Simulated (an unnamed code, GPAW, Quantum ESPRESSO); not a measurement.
# GaN: valence-band photoemission

What would valence photoemission of GaN look like, and what sets its shape?

Method: DFT, PBEsol, plane-wave PAW, default files, scalar-relativistic, in the first sound run; inputs show where later runs differ, in the unnamed code, Quantum ESPRESSO 7.5 and GPAW 26.7.0.

## Step 1: Set-up

The structure is cubic, space group F-43m (No. 216). The conventional cell has a = 4.507 Å, b = 4.507 Å, c = 4.507 Å, α = 90.00°, β = 90.00°, γ = 90.00°. Nearest to Ga lie 4 N at 1.95 Å. Nearest to N lie 4 Ga at 1.95 Å. Farther neighbours and most contacts between anions are not listed.

## Step 2: The base run

The base run gives the projected DOS, from which the spectra are built. The DOS is taken on a denser mesh than the density.

input.yaml reads:

```yaml
crystal:
  lattice:
    - [0.0, 2.2535006075, 2.2535006075]
    - [2.2535006075, 0.0, 2.2535006075]
    - [2.2535006075, 2.2535006075, 0.0]
  atoms:
    - { symbol: Ga, position: [0.0, 0.0, 0.0] }
    - { symbol: "N", position: [0.25, 0.25, 0.25] }
kpoints:
  mp_grid: { grid: [10, 10, 10] }
  band_path:
    path:
      - [[0.0, 0.0, 0.0], [-0.5, -0.5, 0.0], [-0.375, -0.375, 0.25]]
      - [[-0.375, 0.0, 0.375], [0.0, 0.0, 0.0], [0.0, 0.0, 0.5], [-0.5, -0.25, 0.25], [-0.5, -0.5, 0.0]]
    npoints: 15
scf:
  occupations: { method: fermi_dirac, width: 0.02 }
  n_extra_bands: 8
hamiltonian:
  xc: pbesol
  pseudopotentials: { kind: paw }
output:
  forces: true
  stress: true
  dos:
    projected: true
    de: 0.05
    e_range: [-36, 12]
    nscf_kmesh: { grid: [18, 18, 18] }
  fatbands: true
  write_density: true
  write_potential: true
  elf: true
  volumetric_format: npy
```

On the command line:

```console
dft run input.yaml --threads 4 --pin off --max-ram 8192MiB --backend cpu --events-out ev --progress --plain --runs-dir out
```

Numbers of over 12 decimals in the logs are rounded to 6 here.

Output:

```text
scf.n_extra_bands = 8 over 9 filled bands (N_el = 18.0): the run solves 17 bands
Engine: dft, x86_64-unknown-linux-gnu
Pseudopotentials: kind: paw
Pseudopotential: Ga, paw, valence charge 13, recommended cutoff 420 eV (normal), Ga.paw
Pseudopotential: N, paw, valence charge 5, recommended cutoff 420 eV (normal), N.paw
Functional definition: PBEsol
  exchange = pbesol_x
  correlation = pbesol_c
Crystal: 2 atoms, lattice volume = 22.888 Å³
Basis set: ecut = 420 eV, 459 PW (Γ), exchange–correlation on 48×48×48 points (8 copies of the dense FFT grid, shifted against one another)
Bands: 17, of which v1, the nominal top of the filled ones, is band 9 counted from 1 (8 counted from 0)
Symmetry: 24 space group operations
Space group: F-43m (ITA 216), of the structure as read, at distance tolerance 2.8e-5 Å
k-points: 47 of 1000 (time reversal used)
Non-local potential: Ga, projectors of the file, l = 0: 2, l = 1: 2, l = 2: 3, l = 3: 1
Non-local potential: N, projectors of the file, l = 0: 2, l = 1: 2, l = 2: 1
PAW form: soft (Blöchl's): semilocal exchange-correlation on the pseudo side does not see the compensation charge
PAW frozen core: Ga, regenerated for the run's functional, and the local potential with it (the file was generated under x = pbe(κ = 0.804, μ = 0.219515), c = pbe(β = 0.066725))
PAW frozen core: N, regenerated for the run's functional, and the local potential with it (the file was generated under x = pbe(κ = 0.804, μ = 0.219515), c = pbe(β = 0.066725))
PAW one-centre angular grid: Ga, 590 points (default); XC on 64 Gauss nodes
PAW one-centre angular grid: N, 110 points (default); XC on 64 Gauss nodes
Initial density: superposition of atomic densities (neutral atoms: chi_scale 0, normalization atom), corrected by the library's trained network
Initial wavefunctions: pseudopotential atomic-orbital guess
Functional: x = pbesol(κ = 0.804, μ = 0.123457), c = pbesol(β = 0.046)
SCF iter   1: F=—  HF=-4122.844224 eV  |F-HF|=—  |Δ(HF+E_count)|=         —  Δρ=1.23e-2  dr2=3.37e-2  ethr=1.77e-3  ⟨swp⟩=4.9  Hψ=3972  notcnv=0  defer=2
preconditioner: auto → none  [insulator: Δε(μ)=1.570 eV  Ē_g=24.044 eV  σ=0.020 eV  W_gap=1.00  n_scr=8 (ndim 8)  ℏωp=32.9 eV  f_vac=0.001  D(μ)=0.00/eV (n_scr^D=0)  ε∞_Penn≈2.9]
SCF iter   2: F=—  HF=-4122.836065 eV  |F-HF|=—  |Δ(HF+E_count)|=   8.16e-3  Δρ=4.60e-3  dr2=5.54e-3  ethr=1.87e-4  ⟨swp⟩=2.0  Hψ=1392  notcnv=0  defer=146
SCF iter   3: F=—  HF=-4122.834689 eV  |F-HF|=—  |Δ(HF+E_count)|=   1.38e-3  Δρ=9.25e-4  dr2=1.08e-4  ethr=3.08e-5  ⟨swp⟩=2.5  Hψ=1139  notcnv=0  defer=151
SCF iter   4: F=—  HF=-4122.834560 eV  |F-HF|=—  |Δ(HF+E_count)|=   1.29e-4  Δρ=3.47e-4  dr2=9.30e-6  ethr=5.98e-7  ⟨swp⟩=2.0  Hψ=1153  notcnv=0  defer=151
SCF iter   5: F=—  HF=-4122.834565 eV  |F-HF|=—  |Δ(HF+E_count)|=   4.82e-6  Δρ=2.93e-5  dr2=1.42e-7  ethr=5.16e-8  ⟨swp⟩=1.9  Hψ=856  notcnv=0  defer=151
SCF iter   6: F=-4122.834565 eV  HF=-4122.834565 eV  |F-HF|=1.22e-9  |Δ(HF+E_count)|=   3.08e-9  Δρ=5.24e-6  dr2=2.31e-9  ethr=5.56e-10  ⟨swp⟩=9.7  Hψ=4416  notcnv=0
SCF 1 converged in 6 iterations: F = -4122.834565 eV  dr2 = 2.31e-9
  greatest PAW one-centre occupation: 0.995 electrons in one spin orbital (limit 2), on the Ga atom at site 0 (counted from 0), in its partial waves of l = 2
NSCF: frozen V_eff on 92 k-points
NSCF: frozen V_eff on 195 k-points
SCF converged after 6 iterations
Free energy (F): -4122.834565 eV
Harris-Foulkes:  -4122.834565 eV  (|F-HF|=1.22e-9)
Internal energy: -4122.834565 eV  (E = F + TS)
E sigma→0 (E₀):  -4122.834565 eV
Fermi energy:    10.353107 eV
--- Per-component energies (eV) ---
  E_band       = -8.216392
  E_kinetic    = 246.426342
  E_local      = -1949.944030  (includes V_loc(G=0)·N_el)
  E_nonlocal   = 475.410098
  E_hartree    = 895.321103
  E_xc         = -127.612409
  E_vxc        = -133.757776  (∫ρ·V_xc dr)
  E_paw        = -2075.891921  (= ΣΔE_a)
  E_vpaw       = -436.993497  (= ΣTr[D̂ρ^β])
  E_aug_tail   = 0.000130  (compensation charges beyond the density's cutoff)
  E_ewald      = -1587.434954
  E_core_change = 0.891077  (= ΣΔE_core)
  E_smearing   = -0.000000  (= −TS)
  E_closure    = 0.000000  (closes the sum)
  Σ components = -4122.834565   (vs F -4122.834565, Δ=0.00e0)
--- Forces (eV/Å), atoms counted from 1 ---
  atom   1  Ga     0.00000000    -0.00000000     0.00000000
  atom   2  N     -0.00000000     0.00000000    -0.00000000
  max |Σ_I F_I| component: 1.85e-17 eV/Å
--- Stress (GPa, compression-positive) ---
       -1.108366      -0.000000      -0.000000
       -0.000000      -1.108366       0.000000
        0.000000       0.000000      -1.108366
  P = ⅓ Tr σ = -1.1084 GPa (-11.084 kbar)
--- Band table (eV; the first three rows and the last of 47) ---
  k-point 0: bands = [... 5 lower, -3.6508, 9.5095, 9.5095, 9.5095, 11.1741, 19.7113, 19.7113, 19.7113, ... 4 higher]
  k-point 1: bands = [... 5 lower, -3.6521, 8.3962, 9.4022, 9.4022, 12.0398, 19.2089, 19.8759, 19.8759, ... 4 higher]
  k-point 2: bands = [... 5 lower, -3.6510, 6.5750, 9.1364, 9.1364, 13.1113, 18.4291, 20.1389, 20.1389, ... 4 higher]
  k-point 46: bands = [... 5 lower, -1.6678, 3.7102, 5.8705, 5.8948, 15.2283, 17.6578, 20.1291, 20.5298, ... 4 higher]
```

Wall time 1.5 s (4 threads of INTEL XEON PLATINUM 8581C at 2.10GHz (Emerald Rapids), shared host); peak memory 0.38 GiB.

Reading the cycles: dr2 is the Hartree energy of the density residual (eV), the measure of convergence; HF is the Harris–Foulkes estimate of the energy, which meets the free energy F at convergence.

This step gave:

| Item | Value |
| --- | --- |
| free energy | -4122.8346 eV |
| Fermi energy | 10.35 eV |
| symmetry operations | 24 |
| pressure | -1.108 GPa |
| gap on the k-mesh | 1.665 eV |
| zero of energy | valence-band maximum |
| share of occupied states in no projected shell | 0.0015 of the occupied states in the window |
| gap on the path | 1.665 eV |
| least direct gap on the path | 1.665 eV |
| valence top on path | 0 eV |

The electronic bands at the labelled points (eV, zero at the valence-band maximum; v1 is the highest filled band, c1 the lowest empty one):

```
          point      v4     v3     v2     v1    c1
              Γ  -13.16   0.00   0.00   0.00  1.67
0.47 of the way  -13.04  -3.19  -1.36  -1.36  4.44
              X  -11.44  -6.18  -2.73  -2.73  3.22
0.47 of the way  -11.37  -6.10  -3.32  -2.61  3.75
              U  -11.27  -5.92  -4.31  -2.20  4.87
      jump to K  -11.27  -5.92  -4.31  -2.20  4.87
0.47 of the way  -12.70  -4.49  -2.39  -0.63  5.42
              Γ  -13.16   0.00   0.00   0.00  1.67
0.53 of the way  -13.04  -4.20  -0.58  -0.58  4.10
              L  -11.88  -7.11  -0.98  -0.98  4.55
0.47 of the way  -11.60  -6.55  -2.87  -1.69  6.39
              W  -11.15  -5.74  -3.75  -3.69  6.11
0.47 of the way  -11.28  -5.97  -3.30  -3.27  4.60
              X  -11.44  -6.18  -2.73  -2.73  3.22
```

Of the projections kept (Ga s, Ga p, Ga d, N s, N p, not projected), the largest for each band there; the rest of the weight can lie on other orbitals:

```
point         v4        v3        v2        v1         c1
    Γ  Ga d 1.00  N p 0.93  N p 0.93  N p 0.93  Ga s 0.50
    X  Ga d 0.44  N p 0.58  N p 0.75  N p 0.75  Ga p 0.66
    U  Ga d 0.48  N p 0.56  N p 0.63  N p 0.78  Ga p 0.58
    K  Ga d 0.48  N p 0.56  N p 0.63  N p 0.78  Ga p 0.58
    Γ  Ga d 1.00  N p 0.93  N p 0.93  N p 0.93  Ga s 0.50
    L  Ga d 0.58  N p 0.51  N p 0.87  N p 0.87  Ga s 0.41
```

The electronic bands as a text plot (rows in eV, shown from -8.0 to 6.7 only):

```
    6.4 |                   +++                       +++++
    5.8 |                  +   +                     +     ++
    5.1 |                 +     +                  ++
    4.5 |     +++        +       +           ++++++          +
    3.9 |    +   ++    ++         +         +                 ++
    3.3 |   +      ++++            +      ++                    +
    2.7 |  +                        +    +
    2.1 |++                          ++++
    1.5 |
    0.9 |
    0.3 |*                           ****
   -0.4 |****                   *************
   -1.0 |  * *               ***  ** *   *   ********
   -1.6 |   * **           **    *  *              ***
   -2.2 |    *  ***     ***     *  *      *           **
   -2.8 |          *****       *  *        *         *  *     ***
   -3.4 |     **       *     **  *          *         ** *****
   -4.0 |       *       ** **                           ***
   -4.6 |        *        *     *            *
   -5.2 |         *           **              *
   -5.9 |          ** ********                          ********
   -6.5 |            *                         *     ***        *
   -7.1 |                                       *****
   -7.7 |
         Γ           X  U|K            Γ         L        W     X
```

The DOS has structure finer than the step of the table below, so its rows give means over 1 eV, whole bins alone (the curve runs from -17.4 to 12.8 eV). Peaks (eV: height): total -14.9: 7.54, -13.4: 28.0, -13.2: 27.6; N 2p -13.4: 0.716, -5.9: 1.33, -1.1: 1.19, 7.5: 0.712; Ga 3d -14.9: 3.77, -13.4: 27.2, -13.2: 27.4; Ga 4p -14.9: 0.842, 10.1: 1.03, 10.5: 1.10, 11.9: 0.912; Ga 4s -15.0: 0.292, -5.9: 0.826, 7.5: 0.893, 10.1: 0.211.

Table of DOS by E, zero at the valence-band maximum; means over each step; values in states/eV/cell:

```
E (eV)    total     N 2p    Ga 3d    Ga 4p    Ga 4s     N 2s
   -16   0.0993   2.5e-4  0.00571   0.0169   0.0301   0.0456
   -15     1.90  0.00185    0.770    0.268    0.111    0.746
   -14   0.0800  0.00269   0.0770   7.6e-5   1.1e-4   2.6e-5
   -13     8.43    0.121     8.19   0.0492   0.0309   0.0353
   -12     1.04   0.0191    0.583    0.137   0.0543    0.249
   -11    0.444  0.00225    0.215   0.0660  0.00762    0.152
   -10        0        0        0        0        0        0
    -9        0        0        0        0        0        0
    -8        0        0        0        0        0        0
    -7    0.153   0.0786  0.00112   0.0314   0.0391  0.00239
    -6     1.10    0.588   0.0181    0.117    0.332   0.0395
    -5    0.379    0.199   0.0129   0.0393   0.0801   0.0459
    -4    0.676    0.419   0.0158    0.152   0.0520   0.0348
    -3     1.06    0.731   0.0201    0.221   0.0525   0.0283
    -2     1.33     1.02   0.0287    0.227   0.0333   0.0180
    -1     1.12    0.943   0.0303    0.122   0.0117  0.00699
     0    0.184    0.166  0.00610  0.00854   7.1e-4   5.1e-4
     1        0        0        0        0        0        0
     2  0.00836  0.00136        0   5.6e-4  0.00302  0.00324
     3   0.0600   0.0121   2.1e-4   0.0136   0.0129   0.0192
     4    0.330   0.0546  0.00129    0.134   0.0357   0.0837
     5    0.809    0.143  0.00271    0.311    0.120    0.177
     6    0.745    0.159  0.00348    0.311    0.108   0.0994
     7    0.741    0.207  0.00243    0.174    0.241   0.0196
     8     1.14    0.318  0.00337    0.317    0.370   0.0169
     9    0.272   0.0365   4.3e-4    0.128   0.0588  0.00874
    10     1.53    0.199  0.00168    0.780    0.124   0.0751
    11     1.22    0.122  0.00157    0.775   0.0292   0.0117
    12    0.914    0.131  0.00182    0.597  0.00654  0.00862
```

Sums over each group's atoms; a table of it gives point samples, which can step over narrow peaks. Table of DOS of the group by E, zero at the valence-band maximum; values in states/eV:

```
E (eV)  N2: N 2p  Ga1: Ga 3d  Ga1: Ga 4p  Ga1: Ga 4s  N2: N 2s
   -17         0           0           0           0         0
   -16    2.9e-5      2.3e-4     0.00154      0.0105    0.0117
   -15   0.00374        2.15       0.627       0.195      1.87
   -14         0           0           0           0         0
   -13    0.0315        7.39      0.0433      0.0274    0.0296
   -12    0.0202       0.587       0.135      0.0595     0.236
   -11    7.0e-5      0.0252     0.00794      2.3e-4    0.0197
   -10         0           0           0           0         0
    -9         0           0           0           0         0
    -8         0           0           0           0         0
    -7    0.0614      6.1e-4      0.0258      0.0310   0.00107
    -6     0.945      0.0259       0.157       0.566    0.0445
    -5     0.189      0.0126      0.0371      0.0738    0.0455
    -4     0.511      0.0184       0.201      0.0544    0.0353
    -3     0.690      0.0192       0.211      0.0529    0.0282
    -2      1.02      0.0287       0.228      0.0336    0.0182
    -1      1.04      0.0334       0.130      0.0110   0.00666
     0    0.0852     0.00321     0.00286      1.5e-4    1.1e-4
     1         0           0           0           0         0
     2    9.4e-4           0      3.4e-4     0.00293   0.00299
     3    0.0112      1.3e-4     0.00629      0.0126    0.0162
     4    0.0502     0.00129       0.127      0.0324    0.0788
     5     0.146     0.00273       0.317       0.124     0.184
     6     0.178     0.00397       0.341       0.111    0.0996
     7     0.134     0.00142      0.0823       0.175    0.0103
     8     0.261     0.00272       0.282       0.296    0.0119
     9    0.0104      1.3e-4      0.0627      0.0334    8.8e-4
    10     0.287     0.00209       0.918       0.189     0.108
    11     0.121     0.00155       0.759      0.0304   0.00938
    12     0.158     0.00229       0.703     0.00709    0.0109
```

This run's widths, added to any smearing of the DOS itself: Gaussian 0.6 eV, Lorentzian 0.1 eV plus 0.08 an eV of depth. Table of intensity by binding energy, zero at the valence-band maximum; values in % of the maximum within 13 eV:

```
binding energy (eV)  21.2 eV  40.8 eV  900 eV  1486.7 eV  5414.7 eV
                 -1     1.91     1.97   0.301      0.319      0.519
                  0     18.6     16.8   0.652      0.690       1.16
                  1     89.9     79.6    2.09       2.35       5.07
                  2     94.1     83.1    2.49       3.05       8.70
                  3     67.9     60.4    2.34       3.02       10.2
                  4     41.3     37.6    2.12       2.77       9.94
                  5     25.6     25.0    2.21       3.00       13.0
                  6     44.1     41.6    3.29       4.91       26.9
                  7     11.9     12.2    1.91       2.34       7.96
                  8     2.59     4.45    2.05       2.16       3.48
                  9     1.20     4.42    3.08       3.17       4.05
                 10    0.724     6.97    5.64       5.78       7.00
                 11        -     18.2    14.9       15.4       19.4
                 12        -     39.8    35.6       36.3       42.3
                 13        -     99.8    99.8       99.8       99.8
                 14        -     59.1    56.6       57.0       59.9
                 15        -     33.1    25.3       26.7       38.5
                 16        -     13.6    10.2       10.8       16.8
                 17        -     5.60    4.48       4.69       6.48
```

Maxima picked by a test of local sharpness, so broad peaks and shoulders can be missing; peaks within 0.45 eV of a curve's cut are left out. Valence peaks, by row:

```
photon energy (eV)  binding energy (eV)  height (% of the maximum within 13 eV)  main shell  its share (%)
              21.2                5.849                                   45.43        N 2p          97.66
              21.2                1.399                                     100        N 2p          98.09
              40.8                13.25                                   108.2       Ga 3d          92.29
              40.8                5.849                                   42.93        N 2p          90.99
              40.8                1.399                                   88.34        N 2p          97.68
               900                13.25                                   108.4       Ga 3d          99.12
              1487                13.25                                   108.3       Ga 3d          98.65
              1487                5.899                                    5.02       Ga 4s          53.18
              5415                13.25                                   107.5       Ga 3d          94.34
              5415                5.899                                   27.57       Ga 4s           85.1
```

The intensity has structure finer than the step of the table below, so its rows give means over 1 eV, whole bins alone (the curve runs from -17.4 to 1.43 eV). Peaks (eV: height): Ga K-beta valence -14.9: 47.1, -2.6: 100.0; Ga L3-N1 -15.2: 25.4, -5.9: 99.9; N K -5.9: 48.5, -1.3: 99.9.

Shapes are the site's partial DOS without matrix elements, which overweights lines from ligand s bands. The intensity by emission energy less the core level's binding energy, zero at the valence-band maximum; means over each step; values in % of the unpolarised maximum:

```
emission energy less the core level's binding energy (eV)  Ga K-beta valence  Ga L3-N1    N K
                                                      -16               34.0      17.5  0.521
                                                      -15               45.9      23.8   1.06
                                                      -14               41.9      16.2   3.37
                                                      -13               40.3      16.0   5.15
                                                      -12               42.9      17.2   2.51
                                                      -11               35.1      11.1   1.32
                                                      -10               23.0      7.02   1.04
                                                       -9               18.3      7.64   1.38
                                                       -8               21.0      13.8   2.77
                                                       -7               32.3      40.7   12.2
                                                       -6               45.9      90.2   40.1
                                                       -5               54.8      59.7   26.0
                                                       -4               75.6      35.4   39.1
                                                       -3               95.8      28.4   66.0
                                                       -2               94.3      19.6   91.3
                                                       -1               66.2      10.1   85.2
                                                        0               33.2      4.16   20.9
```

Sums over each group's atoms; left-over states aren't shared out by site. Site centres, by row:

```
group  element  shell  occupied states  centre of occupied part (eV)  centre up to the window's top (eV)
  Ga1       Ga     4s           0.8357                        -7.637                              0.9658
  Ga1       Ga     4p            1.455                        -7.056                                4.59
  Ga1       Ga     3d            9.978                        -13.12                              -13.08
   N2        N     2s            1.404                        -12.67                              -7.542
   N2        N     2p            4.292                        -3.223                             -0.4144
```

(Part 1 of 9 ends here.)

[Logs are printed without paths, hosts, clocks, repeated set-up lines and the standing remarks that a program may print on its own settings, such as how far it seeks lower states.]

[Hosts, paths, dates, database ids (printed as entryN), source tags and the programs' standing remarks are cut or masked in the printed files.]

[Maps of the electrostatic potential energy from the unnamed code leave out the sawtooth potential of an applied field or a dipole correction, so their vacuum need not be flat; work functions include it.]

[Peak lists hold at most the 14 tallest peaks of each spectrum; further lines can be left out.]
